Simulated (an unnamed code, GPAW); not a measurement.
# Second-order optical response of Sn2SeS (model structure)

Aim: the second-order susceptibility of Sn2SeS (model structure), which has no centre of inversion. The structure is a model built here, which may or may not match a known phase. The cell is first relaxed with the unnamed code.

Method: DFT, PBE, plane-wave PAW (GPAW data sets), scalar-relativistic, independent-particle second-harmonic generation, in GPAW 26.7.0.

### 1. The structure

The cell holds 4 atoms: 2 Sn, 1 Se and 1 S. Cell: a = 4.454 Å, b = 4.097 Å, c = 29.813 Å, α = 90.0°, β = 90.0°, γ = 90.0°. The S of the upper face replaced by Se in a single layer of SnS. Vacuum lies along c. The height across the vacuum is the one that the program set for its solve, not the one typed.

### 2. Relaxation

Spectra hang on bond lengths, so the cell is first brought to its minimum.

This step: DFT, PBE, plane-wave PAW, default files, scalar-relativistic, relaxation (unnamed code).

input.yaml

```yaml
crystal:
  lattice:
    - [4.45389549, 0.0, 0.0]
    - [0.0, 4.09729611, 0.0]
    - [0.0, 0.0, 18.92544]
  atoms:
    - { symbol: Sn, position: [0.0, 0.0, 0.57942667] }
    - { symbol: Sn, position: [0.5, 0.5, 0.42057333] }
    - { symbol: Se, position: [0.5991, 0.5, 0.56130328] }
    - { symbol: S, position: [0.0991, 0.0, 0.43869672] }
  periodic: [true, true, false]
kpoints:
  mp_grid: { grid: [5, 6, 1] }
scf:
  occupations: { method: fermi_dirac, width: 0.05 }
hamiltonian:
  xc: pbe
output:
  forces: true
  stress: true
relax:
  f_tol: 0.02
  max_steps: 50
  cell: {}
```

Started as:

```sh
$ dft run input.yaml --threads 1 --pin off --max-ram 4096MiB --backend cpu --events-out ev --progress --plain --runs-dir out
```

Numbers of over 12 decimals in the logs are rounded to 6 here.

The program printed:

```text
[...]
F+E_penalty+E_count = -18421.14744499 eV   max|allowed force component| = 1.694e-2 eV/Å   (the final SCF, on the basis selected at the relaxed cell)
  cell:  # Å, volume = 552.8003 Å³
    - [4.458276, 0.0, 0]
    - [0.0, 4.159101, 0.0]
    - [0, 0.0, 29.812739]
  atoms:
    - { symbol: Sn, position: [0.025793, 0.0, 0.363615] }
    - { symbol: Sn, position: [0.490096, 0.500000, 0.269253] }
    - { symbol: Se, position: [0.587831, 0.500000, 0.359573] }
    - { symbol: S, position: [0.094480, 0.0, 0.277181] }
[key lines of the parts left out:]
SCF converged after 7 iterations
Free energy (F): -18421.147445 eV
Fermi energy:    -3.858879 eV
P = ½ c Tr σ = -0.0048 N/m
```

Run time: 1.8 min. Hardware: 1 thread of Arm Neoverse V2, shared host; peak memory 0.62 GiB.

With the open boundary the program solves in a cell lengthened to 29.8 Å along the normal; volumes below are of that cell.

The steps of the relaxation:

| step | energy less that of the first step (eV) | largest force component (eV/Å) | volume (Å³) |
| --- | --- | --- | --- |
| 1 | 0.0000 | 0.5027 | 544.05 |
| 2 | -0.0471 | 0.3372 | 549.00 |
| 3 | -0.0654 | 0.1292 | 551.49 |
| 4 | -0.0710 | 0.0393 | 551.83 |
| 5 | -0.0720 | 0.0196 | 552.10 |
| 6 | -0.0726 | 0.0170 | 552.80 |
| 7* | -0.0728 | 0.0169 | 552.80 |

Relaxation steps marked * repeat the geometry before them on a plane-wave basis chosen anew for their cell, so energy and pressure can jump there.

The run keeps the 2 symmetry operations that it works with, so distortions that break them were not tested.

| cell as run | before | after | change |
| --- | --- | --- | --- |
| a (Å) | 4.454 | 4.458 | +0.1 % |
| b (Å) | 4.097 | 4.159 | +1.5 % |

The atoms that moved most (Å, along periodic axes as changes of fractional coordinates times the final cell, across vacuum about the mean position):

| atom | dx | dy | dz | length |
| --- | --- | --- | --- | --- |
| Sn1 | 0.115 | 0.000 | -0.126 | 0.170 |
| Se3 | -0.050 | 0.000 | 0.097 | 0.109 |
| Sn2 | -0.044 | 0.000 | 0.068 | 0.081 |
| S4 | -0.021 | 0.000 | -0.039 | 0.044 |

Final coordinates:

```
Sn Se S
1.0
     4.45828    0.00000    0.00000
     0.00000    4.15910    0.00000
     0.00000    0.00000   29.81274
Sn Se S
2 1 1
Direct
  0.02579 0.00000 0.36361
  0.49010 0.50000 0.26925
  0.58783 0.50000 0.35957
  0.09448 0.00000 0.27718
```

The relaxation ends with a largest force component of 0.017 eV/Å.

### 3. Ground state

The self-consistent density comes first; it also tells whether there is a gap, which decides the occupations and the need for a Drude term.

This step: DFT, PBE, plane-wave PAW (GPAW data sets), scalar-relativistic, ground state (GPAW 26.7.0).

The cell differs from the one that the last finished run ended in (c 29.813 → 18.925 Å).

gs.py

```python
from ase import Atoms
from ase.dft.bandgap import bandgap
from gpaw import GPAW, PW, FermiDirac

atoms = Atoms(['Sn', 'Sn', 'Se', 'S'],
              cell=[[4.458275579400, 0.000000000000, 0.000000000000],
                    [0.000000000000, 4.159101157900, 0.000000000000],
                    [0.000000000000, 0.000000000000, 18.925440000000]],
              scaled_positions=[[0.025792780100, 0.000000000000, 0.574322996200],
                                [0.490096369900, 0.500000000000, 0.425677003800],
                                [0.587831187800, 0.500000000000, 0.567955740500],
                                [0.094479662100, 0.000000000000, 0.438166856300]],
              pbc=[True, True, False])
atoms.calc = GPAW(mode=PW(400), xc='PBE', kpts={'size': (5, 6, 1), 'gamma': True},
                  occupations=FermiDirac(0.05), maxiter=150, txt='gs.txt')
print('energy (eV)', atoms.get_potential_energy())
print('Fermi level (eV)', atoms.calc.get_fermi_level())
print('valence electrons', atoms.calc.get_number_of_electrons())
print('gap (eV)', bandgap(atoms.calc, output=None)[0])
print('direct gap (eV)', bandgap(atoms.calc, direct=True, output=None)[0])
atoms.calc.write('gs.gpw')
```

Started as:

```sh
$ OMP_NUM_THREADS=1 python gs.py
```

The program printed:

```text
__  _  _
 | _ |_)|_||  |
 |__||  | ||/\| - 26.7.0

Versions:
  Python: 3.12.14
  ASE:    3.29.0
  Numpy:  2.5.5
  Scipy:  1.18.1
  Libxc:  7.0.0

Input parameters:
  mode=PW(ecut=400.0),
  kpts=MonkhorstPack(size=(5, 6, 1), gamma=True),
  maxiter=150,
  occupations=Occupations(name='fermi-dirac', width=0.05, fixmagmom=False),
  xc=XC(name='PBE')

Diagonalizing LCAO Hamiltonian
Converting LCAO to pw mode
[...]
|         24 |         2.757 |     0.000 |
|         25 |         3.173 |     0.000 |

Gap: 1.272 eV
Transition (v -> c):
  (s=0, k=8, n=19, [0.40, 0.00, 0.00]) -> (s=0, k=3, n=20, [0.00, 0.50, 0.00])
Direct/indirect transitions are different
Direct gap: 1.293 eV
Transition at: (s=0, k=8, n=19, [0.40, 0.00, 0.00])
vacuum-level: 2.987  # V

--- standard output ---
energy (eV) -17.000724
Fermi level (eV) -0.879713
valence electrons 40.0
gap (eV) 1.271759
direct gap (eV) 1.292709
[key lines of the parts left out:]
Converged in 10 steps
Free energy:     -17.000724
dipole moment: (-20.271360, -27.450882, -0.004654)  # |e|*Ang
```

This step gave:

* energy: -17.00 eV
* Fermi energy: -0.8797 eV
* gap on the k-mesh: 1.272 eV
* direct gap on the mesh: 1.293 eV
* electrons: 40

There is a gap, 1.27 eV on this mesh (points off the mesh can give less).

### 4. Momentum matrix elements

First the matrix elements, on the mesh without point-group folding.

This step: DFT, PBE, plane-wave PAW (GPAW data sets), scalar-relativistic, bands at fixed density, momentum matrix elements (GPAW 26.7.0).

nlo.py

```python
from ase.dft.bandgap import bandgap
from gpaw import GPAW, FermiDirac
from gpaw.nlopt.matrixel import make_nlodata

calc = GPAW('gs.gpw').fixed_density(kpts={'size': (12, 13, 1), 'gamma': True}, nbands=42, convergence={'bands': 36},
                                    occupations=FermiDirac(0.001), symmetry={'point_group': False, 'time_reversal': True}, txt='nlo.txt')
print('gap (eV)', bandgap(calc, output=None)[0])
print('direct gap (eV)', bandgap(calc, direct=True, output=None)[0])
print('top band over the Fermi level (eV)', min(calc.get_eigenvalues(kpt=k)[35] for k in range(len(calc.get_ibz_k_points()))) - calc.get_fermi_level())
calc.write('nlo.gpw', mode='all')
make_nlodata('nlo.gpw', ni=0, nf=36).write('mml.npz')
```

Started as:

```sh
$ OMP_NUM_THREADS=1 python nlo.py
```

The program printed:

```text
Diagonalizing LCAO Hamiltonian
Converting LCAO to pw mode
convergence criteria:
- Maximum integral of absolute [eigenst]ate change: 4e-08 eV^2 / valence electron
maximum number of iterations: 150

SCF iterations
|iter     |      energy | eigst |  dens |
|iter:   1||             | +2.59 |       |
|iter:   2||             | +1.20 |       |
|iter:   3||             | +0.65 |       |
[...]
|iter:  14||             | -6.60 |       |
|iter:  15||             | -7.13 |       |
|iter:  16||             | -7.54c|       |
SCF steps: 16
  __  _  _
 | _ |_)|_||  |
[...]
Versions:
  Python: 3.12.14
  ASE:    3.29.0
  Numpy:  2.5.5
  Scipy:  1.18.1
  Libxc:  7.0.0

Input parameters:
  mode=PW(ecut=400.0),
  convergence={'bands': 36},
  gpts=array([21, 20, 90]),
  kpts=MonkhorstPack(size=(12, 13, 1), gamma=True),
  maxiter=150,
  nbands=42,
  occupations=Occupations(name='fermi-dirac', width=0.001, fixmagmom=False),
  parallel={},
  symmetry=Symmetry(point_group=False),
  xc=XC(name='PBE')

--- standard output ---
gap (eV) 1.214094
direct gap (eV) 1.300875
top band over the Fermi level (eV) 7.733947
Calculating momentum matrix elements for spin channel 0.
```

Read-outs, printed or worked out from the files:

| Item | Value |
| --- | --- |
| direct gap on the mesh | 1.301 eV |

### 5. Second-harmonic generation

χ(2) couples two photons to one and vanishes in a crystal with a centre of inversion.

This step: DFT, PBE, plane-wave PAW (GPAW data sets), scalar-relativistic, independent-particle second-harmonic generation (GPAW 26.7.0).

shg.py

```python
import numpy as np
from gpaw.mpi import world
from gpaw.nlopt.basic import NLOData
from gpaw.nlopt.shg import get_shg

nlodata = NLOData.load('mml.npz', comm=world)
w = np.linspace(0.05, 6, 121)
for pol in ['xxx', 'xxz', 'xyy', 'xzz']:
    x = get_shg(nlodata, freqs=w, eta=0.05, pol=pol, eshift=1.0, gauge='lg', out_name=f'shg_{pol}.npy')
    np.savetxt(f'shg_{pol}.txt', np.c_[w, x[1].real * 1e12, x[1].imag * 1e12], fmt='%.5g', header='eV, Re and Im chi(2) in pm/V')
```

Started as:

```sh
$ OMP_NUM_THREADS=1 python shg.py
```

The program printed:

```text

--- standard output ---
Calculating SHG spectrum (in 1 cores).
Calculation in the lg gauge for element xxx.

Calculating SHG spectrum (in 1 cores).
Calculation in the lg gauge for element xxz.

Calculating SHG spectrum (in 1 cores).
Calculation in the lg gauge for element xyy.

Calculating SHG spectrum (in 1 cores).
Calculation in the lg gauge for element xzz.
```

This step gave:

| Property | Result |
| --- | --- |
| largest chi(2) component at low energy | 106.7 nm pm/V |
| largest chi(2) at a resonance | 2129 nm pm/V |

The |χ(2)(−2ω;ω,ω)| by pump photon energy; values in nm pm/V:

| pump photon energy (eV) | xxx | xxz | xyy | xzz |
| --- | --- | --- | --- | --- |
| 0.25 | 16.4 | 19.2 | 114 | 6.05 |
| 0.50 | 20.6 | 23.1 | 142 | 6.78 |
| 0.75 | 31.2 | 33.4 | 223 | 8.70 |
| 1.00 | 65.1 | 72.2 | 615 | 16.7 |
| 1.25 | 186 | 82.9 | 1207 | 13.0 |
| 1.50 | 448 | 219 | 387 | 14.1 |
| 1.75 | 318 | 93.9 | 371 | 36.7 |
| 2.00 | 283 | 26.6 | 327 | 18.8 |
| 2.25 | 164 | 46.4 | 613 | 23.0 |
| 2.50 | 144 | 36.4 | 562 | 9.52 |
| 2.75 | 269 | 70.7 | 184 | 20.9 |
| 3.00 | 186 | 56.5 | 173 | 9.66 |
| 3.25 | 124 | 76.1 | 358 | 18.1 |
| 3.50 | 97.7 | 24.5 | 129 | 36.6 |
| 3.75 | 135 | 8.52 | 67.8 | 19.1 |
| 4.00 | 101 | 42.5 | 128 | 37.1 |
| 4.25 | 37.0 | 47.4 | 113 | 53.1 |
| 4.50 | 237 | 85.9 | 276 | 65.9 |
| 4.75 | 38.7 | 21.8 | 71.1 | 61.7 |
| 5.00 | 82.8 | 23.4 | 41.9 | 46.6 |
| 5.25 | 27.5 | 22.0 | 68.8 | 53.8 |
| 5.50 | 21.7 | 22.8 | 57.4 | 102 |
| 5.75 | 17.2 | 2.66 | 21.4 | 58.2 |
| 6.00 | 21.7 | 7.19 | 20.8 | 5.40 |

### 6. Shift current

The shift current is the intrinsic part of the bulk photovoltaic effect.

This step: DFT, PBE, plane-wave PAW (GPAW data sets), scalar-relativistic, independent-particle shift current (GPAW 26.7.0).

shift.py

```python
import numpy as np
from ase.units import Ha
from gpaw.mpi import world
from gpaw.nlopt.basic import NLOData
from gpaw.nlopt.shift import get_shift

nlodata = NLOData.load('mml.npz', comm=world)
w = np.linspace(0.0, 8, 121)
for pol in ['xxx', 'xxz', 'xyy', 'xzz']:
    x = get_shift(nlodata, freqs=w, eta=0.1, pol=pol, eshift=1.0 / Ha, Etol=0.01, out_name=f'shift_{pol}.npy')
    np.savetxt(f'shift_{pol}.txt', np.c_[w, x[1].real * 1e6], fmt='%.5g', header='eV, sigma in uA/V^2')
```

Started as:

```sh
$ OMP_NUM_THREADS=1 python shift.py
```

The program printed:

```text

--- standard output ---
Calculating shift current (in 1 cores).
Calculation for element xxx.

Calculating shift current (in 1 cores).
Calculation for element xxz.

Calculating shift current (in 1 cores).
Calculation for element xyy.

Calculating shift current (in 1 cores).
Calculation for element xzz.
```

Numbers from this step:

| Quantity | Value |
| --- | --- |
| largest shift conductivity in size | 416.9 nm uA/V² |

The shift-current conductivity by photon energy; values in nm uA/V²:

| photon energy (eV) | xxx | xxz | xyy | xzz |
| --- | --- | --- | --- | --- |
| 0.00 | 0 | 0 | 0 | 0 |
| 0.25 | 0.0892 | -0.174 | -0.0287 | -0.0238 |
| 0.50 | 0.189 | -0.366 | -0.0627 | -0.0508 |
| 0.75 | 0.312 | -0.594 | -0.109 | -0.0847 |
| 1.00 | 0.479 | -0.892 | -0.179 | -0.132 |
| 1.25 | 0.731 | -1.32 | -0.296 | -0.205 |
| 1.50 | 1.15 | -1.98 | -0.505 | -0.328 |
| 1.75 | 1.92 | -3.16 | -0.921 | -0.563 |
| 2.00 | 3.64 | -5.67 | -1.88 | -1.08 |
| 2.25 | 9.49 | -14.7 | -4.87 | -2.65 |
| 2.50 | 31.5 | -38.7 | -22.4 | -10.4 |
| 2.75 | 201 | -231 | -77.0 | -76.6 |
| 3.00 | 45.0 | -72.0 | -32.7 | -5.96 |
| 3.25 | -44.2 | -130 | -6.24 | 43.4 |
| 3.50 | -20.0 | -43.0 | -37.5 | 4.84 |
| 3.75 | 0.876 | -15.6 | 16.6 | 7.67 |
| 4.00 | -32.2 | -6.84 | 107 | 3.17 |
| 4.25 | -20.8 | -3.92 | 274 | 2.27 |
| 4.50 | -5.08 | 9.25 | 20.9 | 2.28 |
| 4.75 | -6.10 | 8.94 | -107 | 6.14 |
| 5.00 | -4.18 | 10.0 | -55.6 | 1.04 |
| 5.25 | 0.0763 | 16.7 | -13.4 | -8.70 |
| 5.50 | -7.96 | 9.42 | -4.13 | 1.14 |
| 5.75 | -6.50 | 3.66 | 12.1 | 2.31 |
| 6.00 | -5.54 | -5.39 | 10.7 | 2.49 |
| 6.25 | 0.577 | -19.5 | 13.0 | -26.8 |
| 6.50 | 2.24 | -14.8 | 21.1 | 7.67 |
| 6.75 | -6.58 | -7.01 | 21.4 | 27.7 |
| 7.00 | -2.36 | -8.89 | 22.6 | 11.0 |
| 7.25 | -2.31 | -6.39 | 21.3 | 1.91 |
| 7.50 | 0.236 | -4.13 | 19.0 | -2.37 |
| 7.75 | 0.948 | -5.82 | 16.4 | 0.849 |
| 8.00 | 1.16 | -13.4 | 1.04 | 14.7 |

### 7. Broadening in the shift current, 0.2 eV

The broadening is typed; it stands in for lifetimes and for the finite mesh, and it sets peak heights.

shift.py

```python
import numpy as np
from ase.units import Ha
from gpaw.mpi import world
from gpaw.nlopt.basic import NLOData
from gpaw.nlopt.shift import get_shift

nlodata = NLOData.load('mml.npz', comm=world)
w = np.linspace(0.0, 8, 121)
for pol in ['xxx', 'xxz']:
    x = get_shift(nlodata, freqs=w, eta=0.2, pol=pol, eshift=1.0 / Ha, Etol=0.01, out_name=f'shift_{pol}.npy')
    np.savetxt(f'shift_{pol}.txt', np.c_[w, x[1].real * 1e6], fmt='%.5g', header='eV, sigma in uA/V^2')
```

Started as:

```sh
$ OMP_NUM_THREADS=1 python shift.py
```

The program printed:

```text

--- standard output ---
Calculating shift current (in 1 cores).
Calculation for element xxx.

Calculating shift current (in 1 cores).
Calculation for element xxz.
```

Numbers from this step:

* largest shift conductivity in size: 134.8 nm uA/V²

Shift-current conductivity against photon energy; values in nm uA/V²:

| photon energy (eV) | xxx | xxz |
| --- | --- | --- |
| 0.0 | 0 | 0 |
| 0.5 | 0.374 | -0.725 |
| 1.0 | 0.946 | -1.76 |
| 1.5 | 2.24 | -3.89 |
| 2.0 | 6.83 | -10.7 |
| 2.5 | 42.9 | -54.8 |
| 3.0 | 43.5 | -88.4 |
| 3.5 | -12.3 | -44.9 |
| 4.0 | -21.4 | -10.7 |
| 4.5 | -7.97 | 3.52 |
| 5.0 | -4.17 | 8.63 |
| 5.5 | -6.29 | 8.02 |
| 6.0 | -4.50 | -5.55 |
| 6.5 | 0.0112 | -13.2 |
| 7.0 | -2.57 | -7.98 |
| 7.5 | -0.162 | -5.24 |
| 8.0 | 0.0974 | -9.35 |

### 8. Summary of results

```yaml
largest_chi_2_component_at_low_energy_second_harmonic_generation_xyy_scissors_1_ev: 107 nm pm/V
largest_shift_conductivity_in_size_shift_current_scissors_1_ev: 417 nm uA/V²
largest_shift_conductivity_in_size_broadening_in_the_shift_current_0p2_ev_scissors_1_ev: 135 nm uA/V²
```

What this shows: The largest component at low energy is 107 nm pm/V with a scissors shift of 1 eV; the highest resonance of the components run reaches 2129 nm pm/V on the program's fine grid, a height that hangs on mesh and broadening. Heights and fine structure depend on the k-mesh and the broadening typed. These are independent-particle sums without local fields or excitons; the scissors shift is typed, and χ(2) falls as the gap grows. The scripts print values over the cell's volume; the tables give them times the cell height, 1.89 nm. Besides steps told in other documents, this task had 2 steps that the program refused or didn't finish; those not told in a step above aren't shown.

[Machine, clock and banner lines and Python warnings are left out of the logs.]

[Logs are printed without paths, hosts, clocks, repeated set-up lines and the standing remarks that a program may print on its own settings, such as how far it seeks lower states.]

[Hosts, paths, dates, database ids (printed as entryN), source tags and the programs' standing remarks are cut or masked in the printed files.]
